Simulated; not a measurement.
**The substitutional impurity Pt_Zn in ZnO (P6_3mc) at charge −1**

One charge state (−1) of a substitutional impurity in ZnO (P6_3mc), run in a cell of 72 host atoms with 1 Zn taken out and 1 Pt put in.

Main program and level: unnamed code; plane-wave PAW DFT, r2SCAN; relaxation and single points of a defect supercell at fixed charge in a uniform background.

## 1. Starting point

The cell holds 72 atoms: 35 Zn, 36 O and 1 Pt. Its edges and angles: a = 9.705 Å, b = 9.705 Å, c = 10.424 Å, α = 90.0°, β = 90.0°, γ = 120.0°. It derives from ZnO (space group P6_3mc). Nearest the centre at fractional (0.444, 0.556, 0.500): Pt38 at 0.00 Å, O11 at 1.97 Å, O43 at 1.97 Å, O35 at 1.97 Å, O40 at 1.98 Å, Zn9 at 3.21 Å, Zn41 at 3.21 Å, Zn13 at 3.21 Å. The cell carries charge −1.

The host's dielectric constants go in as inputs: (5.30, 5.30, 5.34) for the electrons alone, (10.07, 10.07, 10.93) with the ions, from a response run on this crystal (DFPT, PBEsol) at that run's own cell.

The cell's shortest repeat is 9.7 Å.

The run is spin-polarised, with the moment locked to 1 μB.

## 2. Geometry, r2SCAN

Random displacements of about 0.05 Å break the site symmetry at the start, so that the relaxation can reach a distorted minimum if there is one. Forces are taken at one point at (¼, ¼, ¼). The cell holds 1 electron more than the neutral one, with a uniform background that keeps it neutral on the whole. The electron count is odd, so at least one spin is unpaired; this run locks the moment at 1 μB.

qm1_M1.relax/input.yaml

```yaml
crystal:
  lattice:
    - [9.70468648, 0.0, 0.0]
    - [-4.85234324, 8.40450503, 0.0]
    - [0.0, 0.0, 10.424417]
  atoms:
    - { symbol: Zn, position: [0.22222222, 0.11111111, 0.25020876] }
    - { symbol: Zn, position: [0.11111111, 0.22222222, 0.00020876] }
    - { symbol: O, position: [0.22222222, 0.11111111, 0.43994624] }
    - { symbol: O, position: [0.11111111, 0.22222222, 0.18994624] }
    - { symbol: Zn, position: [0.22222222, 0.11111111, 0.75020876] }
    - { symbol: Zn, position: [0.11111111, 0.22222222, 0.50020876] }
    - { symbol: O, position: [0.22222222, 0.11111111, 0.93994624] }
    - { symbol: O, position: [0.11111111, 0.22222222, 0.68994624] }
    - { symbol: Zn, position: [0.22222222, 0.44444444, 0.25020876] }
    - { symbol: Zn, position: [0.11111111, 0.55555556, 0.00020876] }
    - { symbol: O, position: [0.22222222, 0.44444444, 0.43994624] }
    - { symbol: O, position: [0.11111111, 0.55555556, 0.18994624] }
    - { symbol: Zn, position: [0.22222222, 0.44444444, 0.75020876] }
    - { symbol: Zn, position: [0.11111111, 0.55555556, 0.50020876] }
    - { symbol: O, position: [0.22222222, 0.44444444, 0.93994624] }
    - { symbol: O, position: [0.11111111, 0.55555556, 0.68994624] }
    - { symbol: Zn, position: [0.22222222, 0.77777778, 0.25020876] }
    - { symbol: Zn, position: [0.11111111, 0.88888889, 0.00020876] }
    - { symbol: O, position: [0.22222222, 0.77777778, 0.43994624] }
    - { symbol: O, position: [0.11111111, 0.88888889, 0.18994624] }
    - { symbol: Zn, position: [0.22222222, 0.77777778, 0.75020876] }
    - { symbol: Zn, position: [0.11111111, 0.88888889, 0.50020876] }
    - { symbol: O, position: [0.22222222, 0.77777778, 0.93994624] }
    - { symbol: O, position: [0.11111111, 0.88888889, 0.68994624] }
    - { symbol: Zn, position: [0.55555556, 0.11111111, 0.25020876] }
    - { symbol: Zn, position: [0.44444444, 0.22222222, 0.00020876] }
    - { symbol: O, position: [0.55555556, 0.11111111, 0.43994624] }
    - { symbol: O, position: [0.44444444, 0.22222222, 0.18994624] }
    - { symbol: Zn, position: [0.55555556, 0.11111111, 0.75020876] }
    - { symbol: Zn, position: [0.44444444, 0.22222222, 0.50020876] }
    - { symbol: O, position: [0.55555556, 0.11111111, 0.93994624] }
    - { symbol: O, position: [0.44444444, 0.22222222, 0.68994624] }
    - { symbol: Zn, position: [0.55555556, 0.44444444, 0.25020876] }
    - { symbol: Zn, position: [0.44444444, 0.55555556, 0.00020876] }
    - { symbol: O, position: [0.55555556, 0.44444444, 0.43994624] }
    - { symbol: O, position: [0.44444444, 0.55555556, 0.18994624] }
    - { symbol: Zn, position: [0.55555556, 0.44444444, 0.75020876] }
    - { symbol: Pt, position: [0.44444444, 0.55555556, 0.50020876] }
    - { symbol: O, position: [0.55555556, 0.44444444, 0.93994624] }
    - { symbol: O, position: [0.44444444, 0.55555556, 0.68994624] }
    - { symbol: Zn, position: [0.55555556, 0.77777778, 0.25020876] }
    - { symbol: Zn, position: [0.44444444, 0.88888889, 0.00020876] }
    - { symbol: O, position: [0.55555556, 0.77777778, 0.43994624] }
    - { symbol: O, position: [0.44444444, 0.88888889, 0.18994624] }
    - { symbol: Zn, position: [0.55555556, 0.77777778, 0.75020876] }
    - { symbol: Zn, position: [0.44444444, 0.88888889, 0.50020876] }
    - { symbol: O, position: [0.55555556, 0.77777778, 0.93994624] }
    - { symbol: O, position: [0.44444444, 0.88888889, 0.68994624] }
    - { symbol: Zn, position: [0.88888889, 0.11111111, 0.25020876] }
    - { symbol: Zn, position: [0.77777778, 0.22222222, 0.00020876] }
    - { symbol: O, position: [0.88888889, 0.11111111, 0.43994624] }
    - { symbol: O, position: [0.77777778, 0.22222222, 0.18994624] }
    - { symbol: Zn, position: [0.88888889, 0.11111111, 0.75020876] }
    - { symbol: Zn, position: [0.77777778, 0.22222222, 0.50020876] }
    - { symbol: O, position: [0.88888889, 0.11111111, 0.93994624] }
    - { symbol: O, position: [0.77777778, 0.22222222, 0.68994624] }
    - { symbol: Zn, position: [0.88888889, 0.44444444, 0.25020876] }
    - { symbol: Zn, position: [0.77777778, 0.55555556, 0.00020876] }
    - { symbol: O, position: [0.88888889, 0.44444444, 0.43994624] }
    - { symbol: O, position: [0.77777778, 0.55555556, 0.18994624] }
    - { symbol: Zn, position: [0.88888889, 0.44444444, 0.75020876] }
    - { symbol: Zn, position: [0.77777778, 0.55555556, 0.50020876] }
    - { symbol: O, position: [0.88888889, 0.44444444, 0.93994624] }
    - { symbol: O, position: [0.77777778, 0.55555556, 0.68994624] }
    - { symbol: Zn, position: [0.88888889, 0.77777778, 0.25020876] }
    - { symbol: Zn, position: [0.77777778, 0.88888889, 0.00020876] }
    - { symbol: O, position: [0.88888889, 0.77777778, 0.43994624] }
    - { symbol: O, position: [0.77777778, 0.88888889, 0.18994624] }
    - { symbol: Zn, position: [0.88888889, 0.77777778, 0.75020876] }
    - { symbol: Zn, position: [0.77777778, 0.88888889, 0.50020876] }
    - { symbol: O, position: [0.88888889, 0.77777778, 0.93994624] }
    - { symbol: O, position: [0.77777778, 0.88888889, 0.68994624] }
  host:
    repeats: [3, 3, 2]
    atoms:
      - { symbol: Zn, position: [0.66666667, 0.33333333, 0.50041752] }
      - { symbol: Zn, position: [0.33333333, 0.66666667, 0.00041752] }
      - { symbol: O, position: [0.66666667, 0.33333333, 0.87989248] }
      - { symbol: O, position: [0.33333333, 0.66666667, 0.37989248] }
total_charge: -1
basis:
  ecutwfc: 500
  xc_grid: 2
hamiltonian:
  xc: r2scan
  pseudopotentials: { kind: paw, paw: { folder: soft_1 } }
kpoints:
  mp_grid: { grid: [1, 1, 1], shift: [0.25, 0.25, 0.25] }
magnetization:
  spin_polarized: true
  initial_magnetization: 1
  spin_locking: { lock_magnetization: hard }
scf:
  occupations: { method: fixed }
  max_iter: 80
output:
  forces: true
  charged_corrections:
    epsilon: [5.3, 5.3, 5.34]
    static_epsilon: [10.07, 10.07, 10.93]
    defect_position: [0.444444, 0.555556, 0.500209]
relax:
  f_tol: 0.02
  max_steps: 80
  random_displacement: { amplitude: 0.05, seed: 2289 }
checkpoint:
  write: "../qm1_M1.relax.run"
  compress: false
  write_wavefunctions: true
  write_every: 100000
```

Launch:

```
> dft run input.yaml --threads 4 --pin off --max-ram 15073MiB --backend cpu --events-out ev --progress --plain --runs-dir out
```

Numbers of over 12 decimals in the logs are rounded to 6 here.

The log of the run:

```text
[... repeated set-up lines and file paths are left out, and long positions are rounded to six places ...]
Warning: This run holds its total moment fixed (magnetization.spin_locking.lock_magnetization: hard) and mixes its density by anderson or broyden (scf.mixing.algorithm, typed or taken by auto). [...]
Engine: dft, aarch64-unknown-linux-gnu
Pseudopotentials: kind: paw
Pseudopotential: Zn, paw, valence charge 12, recommended cutoff 500 eV (meta_gga), soft_1/Zn.paw
Pseudopotential: O, paw, valence charge 6, recommended cutoff 500 eV (meta_gga), soft_1/O.paw
Pseudopotential: Pt, paw, valence charge 18, recommended cutoff 500 eV (meta_gga), soft_1/Pt.paw
Functional definition: r2SCAN
  parameter k0 = 0.174
  parameter k1 = 0.065
  parameter a1 = 4.9479
  exchange = r2scan_x(k0 = k0, k1 = k1, a1 = a1)
  correlation = r2scan_c
Crystal: 72 atoms, lattice volume = 850.248 Å³
Basis set: ecut = 500 eV, 21561 PW (Γ), exchange–correlation on 144×144×160 points (8 copies of the dense FFT grid, shifted against one another)
Bands: 400, of which v1, the nominal top of the filled ones, is band 328 counted from 1 (327 counted from 0)
Symmetry: 1 space group operations
k-points: 1
Non-local potential: Zn, projectors of the file, l = 0: 2, l = 1: 2, l = 2: 3, l = 3: 1
Non-local potential: O, projectors of the file, l = 0: 2, l = 1: 2, l = 2: 1
Non-local potential: Pt, projectors of the file, l = 0: 3, l = 1: 2, l = 2: 2, l = 3: 1
PAW form: soft (Blöchl's): semilocal exchange-correlation on the pseudo side does not see the compensation charge
PAW frozen core: Zn, regenerated for the run's functional (the file was generated under x = pbe(κ = 0.804, μ = 0.219515), c = pbe(β = 0.066725))
PAW frozen core: O, regenerated for the run's functional (the file was generated under x = pbe(κ = 0.804, μ = 0.219515), c = pbe(β = 0.066725))
PAW frozen core: Pt, regenerated for the run's functional (the file was generated under x = pbe(κ = 0.804, μ = 0.219515), c = pbe(β = 0.066725))
PAW one-centre angular grid: Zn, 590 points (default); XC on 160 Gauss nodes
PAW one-centre angular grid: O, 302 points (default); XC on 160 Gauss nodes
PAW one-centre angular grid: Pt, 590 points (default); XC on 160 Gauss nodes
Initial density: superposition of atomic densities (chi_scale 0.1, normalization cell, long waves kept (reshape's long-wave potential 0.47 eV rms))
Starting moments: Σ|m| = 1 μB on 72 of 72 sites
Initial wavefunctions: pseudopotential atomic-orbital guess
Functional: x = r2scan, c = r2scan; τ floored in thin density (d = 2e-4 eV/Å³)
SCF iter   1: F=—  HF=-149443.947684 eV  |F-HF|=—  |Δ(HF+E_count)|=         —  Δρ=7.85e-2 (↑7.62e-2 ↓7.85e-2)  dr2=4.27e2  dr2_τ=3.38e0  dr2_m=1.99e-2  M=1.000 μB ∫|m|=1.008 μB  β_m=1.20  ethr=3.10e-3  ⟨swp⟩=5.0  Hψ=2928  notcnv=0  defer=138
preconditioner: auto → Resta (q_TF=auto, 2.612 Å⁻¹)  ε∞=5.8  [insulator: Δε(μ)=0.227 eV  Ē_g=14.842 eV  n_scr=242 (ndim 8)  ℏωp=32.4 eV  f_vac=0.000  ε∞_Penn≈5.8]
spin=Collinear: Resta preconditioning applied to the charge; magnetization (m = ρ↑ − ρ↓) channel mixes plain (no charge-response kernel on spin).
SCF iter   2: F=—  HF=-149421.050851 eV  |F-HF|=—  |Δ(HF+E_count)|=    2.29e1  Δρ=4.00e-2 (↑4.00e-2 ↓3.77e-2)  dr2=5.09e1  dr2_τ=5.29e0  dr2_m=1.54e-1  M=1.000 μB ∫|m|=1.079 μB  β_m=1.20  ethr=3.10e-3  ⟨swp⟩=3.5  Hψ=1838  notcnv=0  defer=141  κ⁻¹=1.0e0(r=1)
SCF iter   3: F=—  HF=-149416.201423 eV  |F-HF|=—  |Δ(HF+E_count)|=    4.85e0  Δρ=2.64e-2 (↑2.64e-2 ↓2.53e-2)  dr2=2.28e1  dr2_τ=1.80e-1  dr2_m=5.79e-2  M=1.000 μB ∫|m|=1.148 μB  β_m=1.20  ethr=3.10e-3  ⟨swp⟩=2.5  Hψ=1535  notcnv=0  defer=140  κ⁻¹=9.5e-3(r=2)
SCF iter   4: F=—  HF=-149412.976940 eV  |F-HF|=—  |Δ(HF+E_count)|=    3.22e0  Δρ=1.16e-2 (↑1.13e-2 ↓1.16e-2)  dr2=3.35e0  dr2_τ=3.30e-2  dr2_m=3.57e-2  M=1.000 μB ∫|m|=1.609 μB  β_m=1.20  ethr=3.10e-3  ⟨swp⟩=2.5  Hψ=1540  notcnv=0  defer=136  κ⁻¹=3.4e-3(r=3)
SCF iter   5: F=—  HF=-149413.129360 eV  |F-HF|=—  |Δ(HF+E_count)|=   1.52e-1  Δρ=9.04e-3 (↑7.19e-3 ↓9.04e-3)  dr2=3.55e0  dr2_τ=3.89e-2  dr2_m=4.64e-2  M=1.000 μB ∫|m|=2.341 μB  β_m=1.20  ethr=5.12e-4  ⟨swp⟩=2.5  Hψ=1536  notcnv=0  defer=139  κ⁻¹=5.3e-4(r=4)
SCF iter   6: F=—  HF=-149413.027968 eV  |F-HF|=—  |Δ(HF+E_count)|=   1.01e-1  Δρ=4.68e-3 (↑4.68e-3 ↓3.61e-3)  dr2=2.98e-1  dr2_τ=5.73e-3  dr2_m=3.02e-2  M=1.000 μB ∫|m|=2.628 μB  β_m=1.20  ethr=5.12e-4  ⟨swp⟩=2.5  Hψ=1329  notcnv=0  defer=141  κ⁻¹=3.0e-4(r=5)
SCF iter   7: F=—  HF=-149413.218342 eV  |F-HF|=—  |Δ(HF+E_count)|=   1.90e-1  Δρ=3.99e-3 (↑2.98e-3 ↓3.99e-3)  dr2=3.93e-1  dr2_τ=7.41e-3  dr2_m=1.98e-2  M=1.000 μB ∫|m|=2.443 μB  β_m=1.20  ethr=4.54e-5  ⟨swp⟩=2.5  Hψ=1537  notcnv=0  defer=141  κ⁻¹=8.7e-5(r=6)
SCF iter   8: F=—  HF=-149413.280646 eV  |F-HF|=—  |Δ(HF+E_count)|=   6.23e-2  Δρ=2.57e-3 (↑2.33e-3 ↓2.57e-3)  dr2=3.35e-1  dr2_τ=3.21e-3  dr2_m=2.05e-3  M=1.000 μB ∫|m|=2.177 μB  β_m=1.20  ethr=4.54e-5  ⟨swp⟩=3.0  Hψ=1331  notcnv=0  defer=141  κ⁻¹=3.6e-5(r=7)
SCF iter   9: F=—  HF=-149413.265013 eV  |F-HF|=—  |Δ(HF+E_count)|=   1.56e-2  Δρ=1.42e-3 (↑1.42e-3 ↓1.11e-3)  dr2=2.66e-2  dr2_τ=1.32e-3  dr2_m=5.87e-3  M=1.000 μB ∫|m|=2.297 μB  β_m=1.20  ethr=4.54e-5  ⟨swp⟩=2.5  Hψ=1534  notcnv=0  defer=141  κ⁻¹=1.5e-5(r=8)
[...]
relax step  14: F+E_penalty+E_count = -149416.91368810 eV  Δ(F+E_penalty+E_count) = -8.623e-5 eV  max|allowed force component| = 1.134e-2 eV/Å  Δτ_max = 0.0073 Å  (10 SCF iters, accepted)
NSCF: frozen V_eff on 1 k-points
the band table was solved once a step of the walk had ended and its energy, with any forces and stress, was formed, with the checks that follow a solve (3048 applications of the Hamiltonian). They found nothing against the state; [...]
iter 1 solved again at ethr=1.41e-12 eV; its pass at ethr=3.10e-3 eV (dr2=9.26e-9 eV) is discarded
SCF iter   1: F=—  HF=-149416.913688 eV  |F-HF|=—  |Δ(HF+E_count)|=         —  Δρ=8.12e-7 (↑5.99e-7 ↓8.12e-7)  dr2=9.26e-9  dr2_τ=1.36e-10  dr2_m=4.29e-10  M=1.000 μB ∫|m|=1.115 μB  β_m=1.20  ethr=1.41e-12  ⟨swp⟩=2.0  Hψ=2873  notcnv=0
SCF iter   2: F=-149416.913688 eV  HF=-149416.913688 eV  |F-HF|=5.82e-10  |Δ(HF+E_count)|=   1.46e-9  Δρ=6.28e-7 (↑4.96e-7 ↓6.28e-7)  dr2=6.35e-9  dr2_τ=7.00e-11  dr2_m=9.15e-11  M=1.000 μB ∫|m|=1.115 μB  ethr=1.41e-12  ⟨swp⟩=2.5  Hψ=1787  notcnv=0
SCF 15 converged in 2 iterations: F = -149416.913688 eV  dr2 = 6.35e-9
NSCF: frozen V_eff on 1 k-points
the band table was solved once a step of the walk had ended and its energy, with any forces and stress, was formed, with the checks that follow a solve (2241 applications of the Hamiltonian). They found nothing against the state; [...]
SCF converged after 2 iterations
Stability not checked: this state was not tested for a lower state beside it, because the mixer in use, unlike msr1, does not test its closes by its own steps (another_mixer; see scf.mixing.algorithm and scf.lower_state_search)
Magnetization: 1.0000 μB (328.0000 up, 327.0000 down)
Absolute magnetization: 1.1228 μB (∫|ρ↑−ρ↓|, with the PAW one-centre terms)
Spin contamination: 0.0043 ħ² per cell (⟨S²⟩ above its minimum at these occupations)
Per-site moments (μB) at R_I (Å): [(1.5909071502331934e-5, 0.812147), (9.18147708023792e-5, 0.811249), (0.000861838, 0.801642), [... 69 left out ...]
Free energy (F): -149416.913688 eV
Harris-Foulkes:  -149416.913688 eV  (|F-HF|=5.82e-10)
Internal energy: -149416.913688 eV  (E = F + TS)
E sigma→0 (E₀):  -149416.913688 eV
Fermi energy:    8.118903 (↑ 8.118903, ↓ 8.083481) eV
--- Per-component energies (eV) ---
  E_band       = 568.680857
  E_kinetic    = 11812.958962
  E_local      = -80237.220683  (includes V_loc(G=0)·N_el)
  E_nonlocal   = 31197.648732
  E_hartree    = 30283.817782
  E_xc         = -5206.222786
  E_vxc        = -5749.982872  (∫ρ·V_xc dr)
  E_paw        = -82601.799025  (= ΣΔE_a)
  E_vpaw       = -17363.683122  (= ΣTr[D̂ρ^β])
  E_aug_tail   = 0.012359  (compensation charges beyond the density's cutoff)
  E_vtau       = 341.312499  (kinetic-family band-sum trace: ∫τ·v_τ [+ j·A + Jᵃ·Aᵃ] dr)
  E_ewald      = -54658.335942
  E_core_change = -7.773088  (= ΣΔE_core)
  E_smearing   = -0.000000  (= −TS)
  E_closure    = -0.000000  (closes the sum)
  E_deformation_potential = -14.365924  (in the stress; not in F)
  Σ components = -149416.913688   (vs F -149416.913688, Δ=0.00e0)
--- Forces (eV/Å), atoms counted from 1 ---
  atom   1  Zn     0.00034509    -0.00018523    -0.00045545
  atom   2  Zn     0.00000406     0.00010088     0.00002310
  [... 6 atoms left out ...]
  atom   9  Zn     0.00086510    -0.00142098     0.00048868
  [... 1 atom left out ...]
  atom  11  O     -0.00237666    -0.00241008    -0.00280807
  [... 1 atom left out ...]
  atom  13  Zn    -0.00083089    -0.00006479     0.00027254
  [... 19 atoms left out ...]
  atom  33  Zn     0.00006087     0.00006774     0.00127923
  [... 1 atom left out ...]
  atom  35  O     -0.00138098     0.00039153    -0.00089765
  [... 2 atoms left out ...]
  atom  38  Pt     0.01132457    -0.00614437     0.00345845
  [... 1 atom left out ...]
  atom  40  O     -0.00264771     0.00260116    -0.00850384
  atom  41  Zn     0.00160731     0.00051913     0.00364532
  [... 1 atom left out ...]
  atom  43  O     -0.00208106     0.00053344    -0.00168008
  [... 1 atom left out ...]
  atom  45  Zn     0.00022314     0.00204769     0.00097777
  [... 27 atoms left out ...]
  max |Σ_I F_I| component: 3.70e-3 eV/Å
--- Charged-cell corrections in eV (Makov–Payne, q = -1.000 e, ε = [10.070, 10.070, 10.930]) ---
  F (periodic)     = -149416.913688  (uncorrected; the corrections below are reported, never added to it)
  E_corr1          = +0.209311  (monopole, q²α_M/2ε̄L, of the cell on which ε is isotropic)
  F Makov-Payne    = -149416.704377  (F + E_corr1; no measured alignment; for a localised charge, not one spread in a band: unchecked)
  no potential alignment in this run, which stands beside a crystal: run the host's input off dft write-host-input, and read the two finished runs by dft place-levels (neither reads a slab, a wire or a sheet, whose cell leaves a vacuum)
--- Band table (eV) ---
  k-point 0 ↑: bands = ["-91.0766", "-45.1052", "-44.8755", "-44.1962", [... 392 left out ...] "17.9400", "17.9620", "18.0638", "18.1323"]
  k-point 0 ↓: bands = ["-90.7263", "-44.6071", "-44.2065", "-44.0467", [... 392 left out ...] "17.9428", "17.9651", "18.0747", "18.1412"]
--- Relaxed structure (14 steps of the walk, 12 accepted, 0 SCFs on fresh bases) ---
  F+E_penalty+E_count = -149416.91368810 eV   max|allowed force component| = 1.134e-2 eV/Å
  atoms:
    - { symbol: Zn, position: [0.224403, 0.110045, 0.250642] }
    - { symbol: Zn, position: [0.111255, 0.221764, 0.000983] }
    [... 6 atoms left out ...]
    - { symbol: Zn, position: [0.226266, 0.442629, 0.253719] }
    [... 1 atom left out ...]
    - { symbol: O, position: [0.191204, 0.414216, 0.441828] }
    [... 1 atom left out ...]
    - { symbol: Zn, position: [0.218852, 0.442175, 0.746972] }
    [... 19 atoms left out ...]
    - { symbol: Zn, position: [0.555848, 0.444243, 0.253011] }
    [... 1 atom left out ...]
    - { symbol: O, position: [0.565152, 0.435042, 0.434898] }
    [... 2 atoms left out ...]
    - { symbol: Pt, position: [0.412105, 0.607320, 0.473236] }
    [... 1 atom left out ...]
    - { symbol: O, position: [0.437508, 0.553502, 0.686509] }
    - { symbol: Zn, position: [0.558484, 0.775533, 0.248447] }
    [... 1 atom left out ...]
    - { symbol: O, position: [0.596167, 0.826307, 0.434081] }
    [... 1 atom left out ...]
    - { symbol: Zn, position: [0.551734, 0.774363, 0.743887] }
    [... 27 atoms left out ...]
```

Wall time 22 min (4 threads of Arm Neoverse V1, shared host); peak memory 5.1 GiB; 87 min of CPU time.

The steps of the relaxation:

```csv
step,energy less that of the first step (eV),largest force component (eV/Å)
1,0.0000,3.6163
2,-1.6691,1.5964
3,-2.8656,1.0255
4,-3.1090,0.6042
5,-3.2924,0.7348
6,-3.4803,0.4974
7,-3.5891,0.3921
8,-3.6132,0.1953
9,-3.5691,0.4000
10,-3.6257,0.0792
11,-3.6231,0.1371
12,-3.6267,0.0391
13,-3.6271,0.0195
14,-3.6272,0.0113
```

Relaxation steps 9, 11 were tried and not accepted.

The atoms that moved most (Å, from the sites as typed, ahead of the random displacement, the mean shift of all atoms taken out):

```csv
atom,dx,dy,dz,length
Pt38,-0.567,0.437,-0.281,0.769
O43,0.157,0.410,-0.061,0.443
O11,-0.156,-0.252,0.020,0.297
Zn70,0.164,0.063,0.081,0.194
Zn6,0.055,-0.124,0.095,0.166
O35,0.137,-0.077,-0.052,0.166
Zn37,-0.048,0.014,-0.104,0.116
O8,0.000,-0.049,0.077,0.091
```

The largest force component ends at 0.0113 eV/Å, within the tolerance of 0.02 eV/Å. The energy fell by 3.63 eV, counted from the randomly displaced start.

Neighbours of Pt38 at the end:

```csv
atom,distance (Å)
O43,2.019
O11,2.049
O40,2.325
Zn46,2.616
Zn14,2.694
O35,2.765
Zn41,2.803
Zn9,2.857
```

(Part 1 of 2 ends here.)

[Logs are printed without paths, hosts, clocks, repeated set-up lines and the standing remarks that a program may print on its own settings, such as how far it seeks lower states.]

[Hosts, paths, dates, database ids (printed as entryN), source tags and the programs' standing remarks are cut or masked in the printed files.]

[A defect's name tells the site on which it was built; relaxed atoms can leave that site.]

[For some hosts the program warned that the k-mesh of the response run may be too coarse for force constants and the static dielectric constant; such warnings are not shown here.]
